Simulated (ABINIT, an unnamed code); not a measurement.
# Quasiparticle gap of CsI (Pm-3m) in ABINIT, part 2 of 2

Aim: the G0W0 gap of CsI (Pm-3m) on LDA, step by step.

ABINIT 10.8.3.22 (patched build); LDA and many-body steps on it, plane waves. Known limits of the many-body steps: not at the basis limit; no spin-orbit coupling; coarse k mesh.

So far. Step 2 (Ground state): The gap is indirect, with the least direct gap 0.09 eV higher. Step 3 (Bands along the symmetry lines): The gap is 3.524 eV, as in the run before at this level.

### Step 4. Empty states on the mesh, 2×2×2 mesh, 58 bands

Level of this step: DFT, LDA, plane waves, norm-conserving pseudopotentials (ABINIT).

The sums over transitions need many empty states on a uniform mesh; this step solves for them.

run.abi reads:

```
acell 3*1.0 Angstrom
rprim 
  4.566700000000 0.000000000000 0.000000000000
  0.000000000000 4.566700000000 0.000000000000
  0.000000000000 0.000000000000 4.566700000000
ntypat 2
znucl 55 53
natom 2
typat 1 2
xred 
  0.000000000000 0.000000000000 0.000000000000
  0.500000000000 0.500000000000 0.500000000000
pp_dirpath "pseudos"
pseudos "Cs.upf, I.upf"
ecut 31
ngkpt 2 2 2
nshiftk 1
shiftk 0 0 0
kptopt 1
chksymbreak 0
iscf -2
irdden 1
istwfk *1
nband 58
nbdbuf 4
tolwfr 1e-09
nstep 60
prtvol 0
indata_prefix "in"
outdata_prefix "out"
tmpdata_prefix "tmp"
```

Started as:

```console
$ abinit run.abi > log
```

Numbers of over 12 decimals in the logs are rounded to 6 here.

The program printed:

```text
.Version 10.8.3.22 of ABINIT. v10.8.2 released Aug 2026.

 Symmetries : space group Pm -3 m (#221); Bravais cP (primitive cubic)
[... echo of the input left out ...]
== DATASET  1 ==================================================================
-   mpi_nproc: 1, omp_nthreads: -1 (-1 if OMP is not activated)

--- !DatasetInfo
iteration_state: {dtset: 1, }
dimensions: {natom: 2, nkpt: 4, mband: 58, nsppol: 1, nspinor: 1, nspden: 1, mpw: 5400, }
cutoff_energies: {ecut:  31.0, pawecutdg:  -1.0, }
electrons: {nelect:   1.60000000E+01, charge:   0.00000000E+00, occopt:   1.00000000E+00, tsmear:   1.00000000E-02, }

 Real(R)+Recip(G) space primitive vectors, cartesian coordinates (Bohr,Bohr^-1):
 R(1)=  8.6298123  0.0000000  0.0000000  G(1)=  0.1158774  0.0000000  0.0000000
 R(2)=  0.0000000  8.6298123  0.0000000  G(2)=  0.0000000  0.1158774  0.0000000
 R(3)=  0.0000000  0.0000000  8.6298123  G(3)=  0.0000000  0.0000000  0.1158774
 Unit cell volume ucvol=  6.4269371E+02 bohr^3
 Angles (23,13,12)=  9.00000000E+01  9.00000000E+01  9.00000000E+01 degrees

 getcut: wavevector=  0.0000  0.0000  0.0000  ngfft=  45  45  45
         ecut(hartree)=     31.000   => boxcut(ratio)=   2.03425

--- Pseudopotential description ------------------------------------------------
- Cs Generated using ONCVPSP code by D. R. Hamann
- 55.00000   9.00000  201201                  znucl, zion, pspdat
12 -1012 3 -1 2328                            pspcod,pspxc,lmax,lloc,mmax
     nproj     2     2     2     2
  pspatm : epsatm=   21.68725381
         --- l  ekb(1:nproj) -->
             0    6.247599    0.778427
             1    6.343167    0.797067
             2    3.778962    0.917083
[...]
pspatm: atomic psp has been read  and splines computed

- I Generated using ONCVPSP code by D. R. Hamann
- 53.00000   7.00000  180309                  znucl, zion, pspdat
12 -1012 2 -1 1182                            pspcod,pspxc,lmax,lloc,mmax
     nproj     2     2     2     0
  pspatm : epsatm=   17.18700033
         --- l  ekb(1:nproj) -->
[...]
pspatm: atomic psp has been read  and splines computed

--------------------------------------------------------------------------------

================================================================================
 prteigrs : about to open file out_EIG
 Non-SCF case, kpt    1 (  0.00000  0.00000  0.00000), residuals and eigenvalues=
  2.19E-10  7.79E-10  2.50E-10  3.10E-10  6.07E-10  1.98E-10  3.95E-10  6.03E-10
  7.95E-10  2.53E-10  7.54E-10  1.65E-10  4.76E-10  7.97E-10  3.44E-10  9.13E-10
  1.64E-10  2.89E-10  4.47E-10  2.58E-10  2.65E-10  5.37E-10  5.47E-10  1.41E-10
[...]
2.57E-08  1.41E-08
 -7.0512E-01 -3.5072E-01 -2.1357E-01 -2.1357E-01 -2.1357E-01  4.1655E-02
  4.1655E-02  4.1655E-02  1.7439E-01  1.9144E-01  1.9144E-01  3.2851E-01
  3.2851E-01  3.2851E-01  4.1929E-01  4.1929E-01  4.5970E-01  4.5970E-01
[...]
9.9023E-01  9.9023E-01  9.9023E-01  1.0627E+00  1.0627E+00  1.0627E+00
  1.1507E+00  1.1507E+00  1.1507E+00  1.1949E+00  1.2027E+00  1.2027E+00
  1.2027E+00  1.2105E+00  1.2105E+00  1.2105E+00
 prteigrs : prtvol=0 or 1, do not print more k-points.

--- !ResultsGS
iteration_state: {dtset: 1, }
comment   : Summary of ground state results
lattice_vectors:
- [  8.6298123,   0.0000000,   0.0000000, ]
- [  0.0000000,   8.6298123,   0.0000000, ]
- [  0.0000000,   0.0000000,   8.6298123, ]
lattice_lengths: [   8.62981,    8.62981,    8.62981, ]
lattice_angles: [ 90.000,  90.000,  90.000, ] # degrees, (23, 13, 12)
lattice_volume:   6.4269371E+02
convergence: {deltae:  0.000E+00, res2:  0.000E+00, residm:  9.991E-10, diffor:  0.000E+00, }
etotal    :  -3.65679244E+01
entropy   :   0.00000000E+00
fermie    :   4.48929703E-02
cartesian_stress_tensor: null
pressure_GPa: null
xred      :
- [  0.0000E+00,   0.0000E+00,   0.0000E+00, Cs]
- [  5.0000E-01,   5.0000E-01,   5.0000E-01,  I]
cartesian_forces: null
force_length_stats: {min: null, max: null, mean: null, }

 Integrated electronic density in atomic spheres:
 ------------------------------------------------
 Atom  Sphere_radius  Integrated_density
[...]
================================================================================

 ----iterations are completed or convergence reached----

 Mean square residual over all n,k,spin=   53.397E-11; max=  99.914E-11
 reduced coordinates (array xred) for    2 atoms
       0.000000000000      0.000000000000      0.000000000000
       0.500000000000      0.500000000000      0.500000000000

 cartesian coordinates (angstrom) at end:
    1      0.000000     0.000000     0.000000
    2      2.283350     2.283350     2.283350
 length scales=  1.889726125908  1.889726125908  1.889726125908 bohr
              =  1.000000000000  1.000000000000  1.000000000000 angstroms
 prteigrs : about to open file out_EIG
 Eigenvalues (hartree) for nkpt=   4  k points:
 kpt#   1, nband= 58, wtk=  0.12500, kpt=  0.0000  0.0000  0.0000 (reduced coord)
[...]
0.95846    0.96411    0.99023    0.99023    0.99023    1.06269    1.06269    1.06269
   1.15075    1.15075    1.15075    1.19488    1.20270    1.20270    1.20270    1.21049
   1.21049    1.21049
 prteigrs : prtvol=0 or 1, do not print more k-points.

== END DATASET(S) ==============================================================
================================================================================

 -outvars: echo values of variables after computation  --------
            nband          58
             nkpt           4
          spgroup         221
 [... the other variables as echoed above ...]

 Calculation completed.
```

Numbers from this step:

* gap: 3.524 eV
* k of the valence top: 0.5, 0.5, 0
* k of the conduction bottom: 0, 0, 0
* least direct gap: 3.612 eV
* k points computed: 4
* lowest point of the top converged band, above the valence top: 29.50 eV

On this mesh the gap is 3.524 eV.

### Step 5. Screening, 2×2×2 mesh, 54 bands, screening to 98 eV

The RPA dielectric matrix is built and inverted for each q.

This step: RPA screening on LDA, plane waves, norm-conserving pseudopotentials.

Edit run.abi of step 4 so:

```diff
@@ -20,10 +20,11 @@
 chksymbreak 0
-iscf -2
-irdden 1
 istwfk *1
-nband 58
-nbdbuf 4
-tolwfr 1e-09
-nstep 60
-prtvol 0
+occopt 1
+irdwfk 1
+optdriver 3
+nband 54
+ecuteps 3.6
+inclvkb 2
+awtr 1
+symchi 1
 indata_prefix "in"
```

Started as:

```console
$ abinit run.abi > log
```

The program printed:

```text
.Version 10.8.3.22 of ABINIT. v10.8.2 released Aug 2026.

 Symmetries : space group Pm -3 m (#221); Bravais cP (primitive cubic)
[... echo of the input left out ...]
== DATASET  1 ==================================================================
-   mpi_nproc: 1, omp_nthreads: -1 (-1 if OMP is not activated)

--- !DatasetInfo
iteration_state: {dtset: 1, }
dimensions: {natom: 2, nkpt: 4, mband: 54, nsppol: 1, nspinor: 1, nspden: 1, mpw: 5400, }
cutoff_energies: {ecut:  31.0, pawecutdg:  -1.0, }
electrons: {nelect:   1.60000000E+01, charge:   0.00000000E+00, occopt:   1.00000000E+00, tsmear:   1.00000000E-02, }

 SCREENING: Calculation of the susceptibility and dielectric matrices

 Based on a program developped by R.W. Godby, V. Olevano, G. Onida, and L. Reining.
 Incorporated in ABINIT by V. Olevano, G.-M. Rignanese, and M. Torrent.
.Using double precision arithmetic ; gwpc =  8

[... cell and pseudopotentials left out ...]
--------------------------------------------------------------------------------

 ==== K-mesh for the wavefunctions ====
 Number of points in the irreducible wedge :     4
[... list of points left out ...]
 Together with 48 symmetry operations and time-reversal symmetry
 yields     8 points in the full Brillouin Zone.

 ==== Q-mesh for the screening function ====
 Number of points in the irreducible wedge :     4
[... list of points left out ...]
 Together with 48 symmetry operations and time-reversal symmetry
 yields     8 points in the full Brillouin Zone.

 setmesh: FFT mesh size selected  =    30x   30x   30
          total number of points  =        27000

 vcoul_init : cutoff-mode = AUXILIARY_FUNCTION
 q-points for optical limit:   1
     1)      0.000010    0.000020    0.000030

- screening: taking advantage of time-reversal symmetry
- Maximum band index for partially occupied states nbvw = 8
- Remaining bands to be divided among processors   nbcw = 46
- Number of bands treated by each node ~46

 Number of electrons calculated from density =   16.0000; Expected =   16.0000
 average of density, n =  0.024895
 r_s =    2.1245
 omega_plasma =   15.2200 [eV]

 calculating chi0 at frequencies [eV] :
  1    0.000000E+00    0.000000E+00
  2    0.000000E+00    1.521996E+01

--------------------------------------------------------------------------------
  q-point number  1        q = ( 0.000000, 0.000000, 0.000000) [r.l.u.]
--------------------------------------------------------------------------------
[... chi0 elements left out ...]
 For q-point:  0.000010 0.000020 0.000030
  dielectric constant =   4.1950
  dielectric constant without local fields =   5.0125

  Average fulfillment of the sum rule on Im[epsilon] for q-point    1 :     68.85  [%]
[... wings left out ...]
  q-point number  2        q = ( 0.500000, 0.000000, 0.000000) [r.l.u.]
--------------------------------------------------------------------------------
[... chi0 elements left out ...]
  Average fulfillment of the sum rule on Im[epsilon] for q-point    2 :     83.67  [%]

 [... 2 further q-points ...]
```

This step gave:

- ε∞ with local fields, on this mesh, along the program's q direction: 4.195
- the same without local fields: 5.013
- plasma frequency: 15.22 eV
- plane waves in the screening matrix: 203

Local fields lower ε∞ by 16 %. On a Γ-centred mesh this coarse the value itself is usually too large, while a short band sum pulls it down.

### Step 6. Self-energy, 2×2×2 mesh, 54 bands, screening to 98 eV

The self-energy is evaluated for the states that the input lists, and the levels follow from it, in one-shot runs by the linearised quasiparticle equation.

This step: G0W0 on LDA, plane waves, norm-conserving pseudopotentials.

Edit run.abi of step 5 so:

```diff
@@ -23,8 +23,17 @@
 irdwfk 1
-optdriver 3
+optdriver 4
 nband 54
+gwcalctyp 0
+ecutsigx 31
+symsigma 1
+nkptgw 2
+kptgw 
+  0.5000000000 0.5000000000 0.0000000000
+  0.0000000000 0.0000000000 0.0000000000
+bdgw 
+  6 10
+  6 11
 ecuteps 3.6
-inclvkb 2
-awtr 1
-symchi 1
+irdscr 1
+ppmodel 1
 indata_prefix "in"
```

Started as:

```console
$ abinit run.abi > log
```

The program printed:

```text
.Version 10.8.3.22 of ABINIT. v10.8.2 released Aug 2026.

 Symmetries : space group Pm -3 m (#221); Bravais cP (primitive cubic)
[... echo of the input left out ...]
== DATASET  1 ==================================================================
-   mpi_nproc: 1, omp_nthreads: -1 (-1 if OMP is not activated)

--- !DatasetInfo
iteration_state: {dtset: 1, }
dimensions: {natom: 2, nkpt: 4, mband: 54, nsppol: 1, nspinor: 1, nspden: 1, mpw: 5400, }
cutoff_energies: {ecut:  31.0, pawecutdg:  -1.0, }
electrons: {nelect:   1.60000000E+01, charge:   0.00000000E+00, occopt:   1.00000000E+00, tsmear:   1.00000000E-02, }

 SIGMA: Calculation of the GW corrections

 Based on a program developped by R.W. Godby, V. Olevano, G. Onida, and L. Reining.
 Incorporated in ABINIT by V. Olevano, G.-M. Rignanese, and M. Torrent.
.Using double precision arithmetic ; gwpc =  8

[... cell and pseudopotentials left out ...]
--------------------------------------------------------------------------------

 ==== K-mesh for the wavefunctions ====
 Number of points in the irreducible wedge :     4
[... list of points left out ...]
 Together with 48 symmetry operations and time-reversal symmetry
 yields     8 points in the full Brillouin Zone.

 ==== Q-mesh for screening function ====
 Number of points in the irreducible wedge :     4
[... list of points left out ...]
 Together with 48 symmetry operations and time-reversal symmetry
 yields     8 points in the full Brillouin Zone.

 vcoul_init : cutoff-mode = AUXILIARY_FUNCTION
 q-points for optical limit:   1
     1)      0.000010    0.000020    0.000030
 setmesh: FFT mesh size selected  =    45x   45x   45
          total number of points  =        91125

 Number of electrons calculated from density =   16.0000; Expected =   16.0000
 average of density, n =  0.024895
 r_s =    2.1245
 omega_plasma =   15.2200 [eV]

 === KS Band Gaps ===
  >>>> For spin  1
   Minimum direct gap =   3.6119 [eV], located at k-point      :   0.0000  0.0000  0.0000
   Fundamental gap    =   3.5238 [eV], Top of valence bands at :   0.5000  0.5000  0.0000
                                       Bottom of conduction at :   0.0000  0.0000  0.0000
 SIGMA fundamental parameters:
 PLASMON POLE MODEL  1
 number of plane-waves for SigmaX                 5257
 number of plane-waves for SigmaC and W            203
 number of plane-waves for wavefunctions          5257
 number of bands                                    54
 number of independent spin polarizations            1
 number of spinorial components                      1
 number of k-points in IBZ                           4
 number of q-points in IBZ                           4
 number of symmetry operations                      48
 number of k-points in BZ                            8
 number of q-points in BZ                            8
 number of frequencies for dSigma/dE                 9
 frequency step for dSigma/dE [eV]                0.25
 number of omega for Sigma on real axis              0
 max omega for Sigma on real axis  [eV]           0.00
 zcut for avoiding poles [eV]                     0.10

 EPSILON^-1 parameters (SCR file):
 dimension of the eps^-1 matrix on file            203
 dimension of the eps^-1 matrix used               203
 number of plane-waves for wavefunctions          5257
 number of bands                                    54
 number of q-points in IBZ                           4
 number of frequencies                               2
 number of real frequencies                          1
 number of imag frequencies                          1

 matrix elements of self-energy operator (all in [eV])

 Perturbative Calculation

--- !SelfEnergy_ee
iteration_state: {dtset: 1, }
kpoint     : [   0.500,    0.500,    0.000, ]
spin       : 1
KS_gap     :    4.002
QP_gap     :    5.725
Delta_QP_KS:    1.723
data: !SigmaeeData |
     Band     E0 <VxcDFT>   SigX SigC(E0)      Z dSigC/dE  Sig(E)    E-E0       E
        6   0.350 -10.663 -13.698   2.117   0.801  -0.248 -11.398  -0.735  -0.385
        7   0.350 -10.663 -13.698   2.117   0.801  -0.248 -11.398  -0.735  -0.385
        8   1.222 -11.107 -14.121   2.201   0.804  -0.245 -11.760  -0.653   0.569
        9   5.224  -7.252  -2.994  -2.975   0.834  -0.199  -6.182   1.070   6.293
       10   5.954  -7.778  -3.378  -2.967   0.834  -0.199  -6.583   1.195   7.150

--- !SelfEnergy_ee
iteration_state: {dtset: 1, }
kpoint     : [   0.000,    0.000,    0.000, ]
spin       : 1
KS_gap     :    3.612
QP_gap     :    5.405
Delta_QP_KS:    1.794
data: !SigmaeeData |
     Band     E0 <VxcDFT>   SigX SigC(E0)      Z dSigC/dE  Sig(E)    E-E0       E
        6   1.133 -11.097 -14.092   2.175   0.804  -0.244 -11.756  -0.659   0.475
        7   1.133 -11.097 -14.092   2.175   0.804  -0.244 -11.756  -0.659   0.475
        8   1.133 -11.097 -14.092   2.175   0.804  -0.244 -11.756  -0.659   0.475
        9   4.745  -7.332  -2.931  -3.046   0.838  -0.194  -6.197   1.135   5.880
       10   5.209  -7.250  -3.012  -2.959   0.833  -0.200  -6.185   1.065   6.274
       11   5.209  -7.250  -3.012  -2.959   0.833  -0.200  -6.185   1.065   6.274

== END DATASET(S) ==============================================================
================================================================================

 -outvars: echo values of variables after computation  --------
           etotal      0.0000000000E+00
            nband          54
             nkpt           4
          spgroup         221
 [... the other variables as echoed above ...]

 Calculation completed.
```

Numbers from this step:

* G0W0 gap on the points computed: 5.311 eV
* starting gap on the mesh: 3.524 eV
* k of the valence top: 0.5, 0.5, 0
* k of the conduction bottom: 0, 0, 0
* Z at the valence top: 0.804
* Z at the conduction bottom: 0.838
* least direct G0W0 gap on the computed points: 5.405 eV

The gap on the mesh goes from 3.52 eV to 5.31 eV, a correction of +1.79 eV.

Limits: finite bands, cutoff and mesh; no spin-orbit coupling; coarse k mesh. v1 is the top filled band, c1 the lowest empty one. The levels before and after the correction (eV, zero at the valence-band top of each column):

```csv
,conduction bottom,valence top
Kohn-Sham,3.52,0.00
G0W0,5.31,0.00
```

```csv
,level,energy (eV)
Kohn-Sham,(0.5 0.5 0) v3-v2,-0.872
Kohn-Sham,(0.5 0.5 0) v1,0.000
Kohn-Sham,(0.5 0.5 0) c1,4.002
Kohn-Sham,(0.5 0.5 0) c2,4.733
Kohn-Sham,Γ v3-v1,-0.088
Kohn-Sham,Γ c1,3.524
Kohn-Sham,Γ c2-c3,3.988
G0W0,(0.5 0.5 0) v3-v2,-0.954
G0W0,(0.5 0.5 0) v1,0.000
G0W0,(0.5 0.5 0) c1,5.724
G0W0,(0.5 0.5 0) c2,6.581
G0W0,Γ v3-v1,-0.094
G0W0,Γ c1,5.311
G0W0,Γ c2-c3,5.705
```

### Step 8. Summary of results

```json
{"LDA gap": "3.52 eV, indirect", "G0W0 gap on the mesh": "5.31 eV", "GW settings": "2×2×2 mesh, 54 bands, screening to 98 eV, Godby-Needs plasmon pole", "known limits": "not at the basis limit; no spin-orbit coupling; coarse k mesh"}
```

What this shows: G0W0 moves the gap on the mesh from 3.52 eV to 5.31 eV (+1.79 eV), with Z of 0.80 and 0.84 at the edges. Local fields lower the RPA ε∞ on this mesh from 5.01 to 4.20; a Γ-centred mesh this coarse tends to raise both, most where the direct gap is narrow, while a short band sum lowers them. Only 2 of the mesh's irreducible points were corrected, so a valley elsewhere could overtake. The dearest step here is «bands along the symmetry lines». Bands and cutoff are finite, so the gap is not at the basis limit. The miss can reach some tenths of an eV and take either sign; the mesh is an error of its own. In the G0W0 run levels were corrected at 2 k points alone, so a gap called «on the mesh» is the least over those, and an edge elsewhere would be missed. The 2×2×2 mesh is coarse for this cell, which bears on the long-range parts of exchange and screening. The many-body steps are scalar-relativistic: spin-orbit coupling is not in them.

[Paths, hosts, dates, memory and timing lines, banners, echoed tables and standing remarks are left out of the program output.]

[Logs are printed without paths, hosts, clocks, repeated set-up lines and the standing remarks that a program may print on its own settings, such as how far it seeks lower states.]

[Runs of the session that timed out or met a known fault of the program may be left out.]

[Hosts, paths, dates, database ids (printed as entryN), source tags and the programs' standing remarks are cut or masked in the printed files.]

[G0W0 gaps are taken among the corrected bands and points alone; a level outside them can change the order at an edge.]

[Where the unnamed code stands beside ABINIT at settings called matched, ABINIT's density can come from a denser mesh and the files from another edition; pairs whose starting gaps differed by over 0.03 eV were left out, so agreement reads better than it is.]
